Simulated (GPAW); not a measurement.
# Cost against accuracy in the optics of BeS, part 2 of 2

Aim: to see which settings the spectrum of BeS depends on, and what each costs. The cell comes from an older database entry, whose edges can differ from later determinations, mostly by under a per cent.

GPAW 26.7.0; DFT, LDA, plane-wave PAW (GPAW data sets), scalar-relativistic, RPA, optical limit.

So far, electronic dielectric constant ε∞, mean over x, y and z (by symmetry where fewer were run): step 4 (dielectric function, RPA) 5.12.

The database entry behind the starting cell differs from later determinations by our own check (0.1 to 0.3 % short, probably kX units), so it need not match the best structure at ambient conditions.

## 7. Bootstrap kernel with scissors of 1 eV

A long-range kernel whose strength is iterated with ε.

This step: DFT, LDA, plane-wave PAW (GPAW data sets), scalar-relativistic, linear-response TDDFT with the bootstrap kernel, optical limit (GPAW 26.7.0).

The input, df.py:

```python
from gpaw.response.df import DielectricFunction

df = DielectricFunction('full.gpw', frequencies={'type': 'nonlinear', 'domega0': 0.03, 'omega2': 8},
                        ecut=50,
                        eta=0.1,
                        nbands=21,
                        eshift=1,
                        txt='df.txt')
for direction in ['x']:
    df.get_dielectric_function(xc='Bootstrap', direction=direction, filename=f'df_{direction}.csv')
```

Command:

```
> OMP_NUM_THREADS=1 python df.py
```

Numbers of over 12 decimals in the logs are rounded to 6 here.

The program printed:

```text
Using integrator: PointIntegrator
NonLinearFrequencyDescriptor(from 0.000 to 49.084 eV, 463 points)
Nonperiodic BCs:  [False False False]
Using integrator: PointIntegrator
NonLinearFrequencyDescriptor(from 0.000 to 49.084 eV, 463 points)
Nonperiodic BCs:  [False False False]

Calculating chi0 body with:
    Ground state adapter containing:
    Number of spins: 1
    Number of kpoints: 2744
    Number of irreducible kpoints: 104
    Number of completely occupied states: 4
    Number of partially occupied states: 4

    Linear response parametrization:
    q_c: [0.0, 0.0, 0.0]
[...]
Calculating chi0 optical extensions with:
    Ground state adapter containing:
    Number of spins: 1
    Number of kpoints: 2744
    Number of irreducible kpoints: 104
    Number of completely occupied states: 4
    Number of partially occupied states: 4

    Linear response parametrization:
    Number of frequency points: 463
    Planewave cutoff: 50.0
    Number of bands: 21
    Number of planewaves: 15
    Broadening (eta): 0.1
Integrating chi0 head and wings.

Symmetries of q_c:
    Direct symmetries (Uq -> q): 24
    Indirect symmetries (TUq -> q): 24
In total 48 allowed symmetries.

104 groups of equivalent kpoints. 96.209913% reduction.

Integral kind: spectral function wings
```

It took 3.6 s on 1 thread of Arm Neoverse V1, shared host; peak memory 0.17 GiB.

This step gave:

| Quantity | Value |
| --- | --- |
| electronic dielectric constant ε∞, mean over x, y and z (by symmetry where fewer were run) | 5.384 |
| main peak of Im epsilon, first axis | 7.033 eV |

The runs together. Table of Im ε by photon energy; read off at these points:

| photon energy (eV) | base run | bootstrap kernel with scissors of 1 eV |
| --- | --- | --- |
| 0.0 | 0 | 0 |
| 1.0 | 0.0153 | 0.0147 |
| 2.0 | 0.0350 | 0.0329 |
| 3.0 | 0.0676 | 0.0608 |
| 4.0 | 0.141 | 0.115 |
| 5.0 | 0.459 | 0.259 |
| 6.0 | 7.89 | 1.14 |
| 6.8 | 15.8 | 19.8 |
| 7.0 | 13.6 | 23.5 |
| 8.0 | 8.49 | 10.7 |
| 9.0 | 6.77 | 6.27 |
| 10.0 | 2.77 | 5.03 |
| 11.0 | 3.02 | 2.10 |
| 12.0 | 1.76 | 2.28 |
| 13.0 | 1.82 | 1.50 |
| 14.0 | 1.15 | 1.56 |
| 15.0 | 0.949 | 1.000 |
| 16.0 | 0.717 | 0.845 |
| 17.0 | 0.640 | 0.643 |
| 18.0 | 0.562 | 0.580 |
| 19.0 | 0.403 | 0.513 |
| 20.0 | 0.598 | 0.379 |
| 21.0 | 0.423 | 0.557 |
| 22.0 | 0.272 | 0.401 |
| 23.0 | 0.225 | 0.252 |
| 24.0 | 0.182 | 0.211 |

ε∞ goes from 5.12 to 5.38 and the main peak goes from 6.82 to 7.03 eV, at about the same cost with the bands' step included (this step alone took 3.6 s, against 3.6 s). Kernel and scissors change together here, so their effects are mixed.

## 8. ALDA kernel

ALDA on top of RPA lets exchange and correlation respond too.

This step: DFT, LDA, plane-wave PAW (GPAW data sets), scalar-relativistic, linear-response TDDFT with the ALDA kernel, optical limit (GPAW 26.7.0).

The input, df.py:

```python
from gpaw.response.df import DielectricFunction

df = DielectricFunction('full.gpw', frequencies={'type': 'nonlinear', 'domega0': 0.03, 'omega2': 8},
                        ecut=50,
                        eta=0.1,
                        nbands=21,
                        txt='df.txt')
for direction in ['x']:
    df.get_dielectric_function(xc='ALDA', direction=direction, filename=f'df_{direction}.csv')
```

Command:

```
> OMP_NUM_THREADS=1 python df.py
```

The program printed:

```text
Using integrator: PointIntegrator
NonLinearFrequencyDescriptor(from 0.000 to 49.084 eV, 463 points)
Nonperiodic BCs:  [False False False]
Using integrator: PointIntegrator
NonLinearFrequencyDescriptor(from 0.000 to 49.084 eV, 463 points)
Nonperiodic BCs:  [False False False]

Calculating chi0 body with:
    Ground state adapter containing:
    Number of spins: 1
    Number of kpoints: 2744
    Number of irreducible kpoints: 104
    Number of completely occupied states: 4
    Number of partially occupied states: 4

    Linear response parametrization:
    q_c: [0.0, 0.0, 0.0]
[...]
Calculating chi0 optical extensions with:
    Ground state adapter containing:
    Number of spins: 1
    Number of kpoints: 2744
    Number of irreducible kpoints: 104
    Number of completely occupied states: 4
    Number of partially occupied states: 4

    Linear response parametrization:
    Number of frequency points: 463
    Planewave cutoff: 50.0
    Number of bands: 21
    Number of planewaves: 15
    Broadening (eta): 0.1
Integrating chi0 head and wings.

Symmetries of q_c:
    Direct symmetries (Uq -> q): 24
    Indirect symmetries (TUq -> q): 24
In total 48 allowed symmetries.

104 groups of equivalent kpoints. 96.209913% reduction.

Integral kind: spectral function wings
```

Run time: 4.2 s. Hardware: 1 thread; peak memory 0.26 GiB.

Numbers from this step:

```
electronic dielectric constant ε∞, mean over x, y and z (by symmetry where fewer were run) : 5.277
main peak of Im epsilon, first axis                                                        : 6.814 eV
centre of weight of the strongest loss peak in the window                                  : 21.49 eV
```

The runs together. The Im ε by photon energy; read off at these points:

| photon energy (eV) | base run | ALDA kernel |
| --- | --- | --- |
| 0.0 | 0 | 0 |
| 1.0 | 0.0153 | 0.0161 |
| 2.0 | 0.0350 | 0.0367 |
| 3.0 | 0.0676 | 0.0709 |
| 4.0 | 0.141 | 0.148 |
| 5.0 | 0.459 | 0.482 |
| 6.0 | 7.89 | 8.38 |
| 6.8 | 15.8 | 16.6 |
| 7.0 | 13.6 | 14.3 |
| 8.0 | 8.49 | 9.00 |
| 9.0 | 6.77 | 7.09 |
| 10.0 | 2.77 | 2.79 |
| 11.0 | 3.02 | 3.00 |
| 12.0 | 1.76 | 1.84 |
| 13.0 | 1.82 | 1.87 |
| 14.0 | 1.15 | 1.15 |
| 15.0 | 0.949 | 0.942 |
| 16.0 | 0.717 | 0.697 |
| 17.0 | 0.640 | 0.634 |
| 18.0 | 0.562 | 0.539 |
| 19.0 | 0.403 | 0.394 |
| 20.0 | 0.598 | 0.569 |
| 21.0 | 0.423 | 0.404 |
| 22.0 | 0.272 | 0.231 |
| 23.0 | 0.225 | 0.194 |
| 24.0 | 0.182 | 0.152 |

ε∞ goes from 5.12 to 5.28, the main peak hardly moves (6.818 to 6.814 eV) and the centre of weight of the strongest loss peak goes from 21.2 to 21.5 eV, at about the same cost with the bands' step included (this step alone took 4.2 s, against 3.6 s).

## 9. Runs side by side

Missteps, static runs and runs along another axis are left out of this table.

Times include the step that made the bands; memory is that of the last step alone.

Times are for 1 thread of Arm Neoverse V1, shared host. Results by setting:

| no. | run | electronic dielectric constant ε∞, mean over x, y and z (by symmetry where fewer were run) | main peak of Im epsilon, first axis (eV) | time | memory (GiB) |
| --- | --- | --- | --- | --- | --- |
| 1 | dielectric function, RPA | 5.118 | 6.818 | 23 s | 0.17 |
| 2 | local-field cutoff, 20 eV | 5.217 | 6.812 | 23 s | 0.17 |
| 3 | bootstrap kernel with scissors of 1 eV | 5.384 | 7.033 | 23 s | 0.17 |
| 4 | ALDA kernel | 5.277 | 6.814 | 23 s | 0.26 |

## 10. What came out

| Item | Value |
| --- | --- |
| electronic dielectric constant ε∞, mean over x, y and z (by symmetry where fewer were run) (RPA) | 5.12 |
| main peak of Im epsilon, first axis | 6.82 eV |
| centre of weight of the strongest loss peak in the window, first axis | 21.2 eV |

In words: ε∞, missteps apart, moves most in “bootstrap kernel with scissors of 1 eV” (+5 %), “ALDA kernel” (+3 %) and “local-field cutoff, 20 eV” (+2 %). On the mesh the gap is 2.90 eV and the least direct gap 5.49 eV, so on this mesh the band edges lie at different points. Across the runs of step 9 the electronic dielectric constant ε∞, mean over x, y and z (by symmetry where fewer were run) runs from 5.12 (dielectric function, RPA) to 5.38 (bootstrap kernel with scissors of 1 eV). In the base spectrum excitons and phonon-assisted transitions are missing; LDA gaps are as a rule too small, which pulls the onset down and ε∞ up. Long-range and bootstrap kernels model the attraction of electron and hole only roughly. The sum runs over mesh points, so small or evenly spaced maxima can still be ripples of the mesh.

[Machine, clock and banner lines and Python warnings are left out of the logs.]

[Logs are printed without paths, hosts, clocks, repeated set-up lines and the standing remarks that a program may print on its own settings, such as how far it seeks lower states.]

[Hosts, paths, dates, database ids (printed as entryN), source tags and the programs' standing remarks are cut or masked in the printed files.]
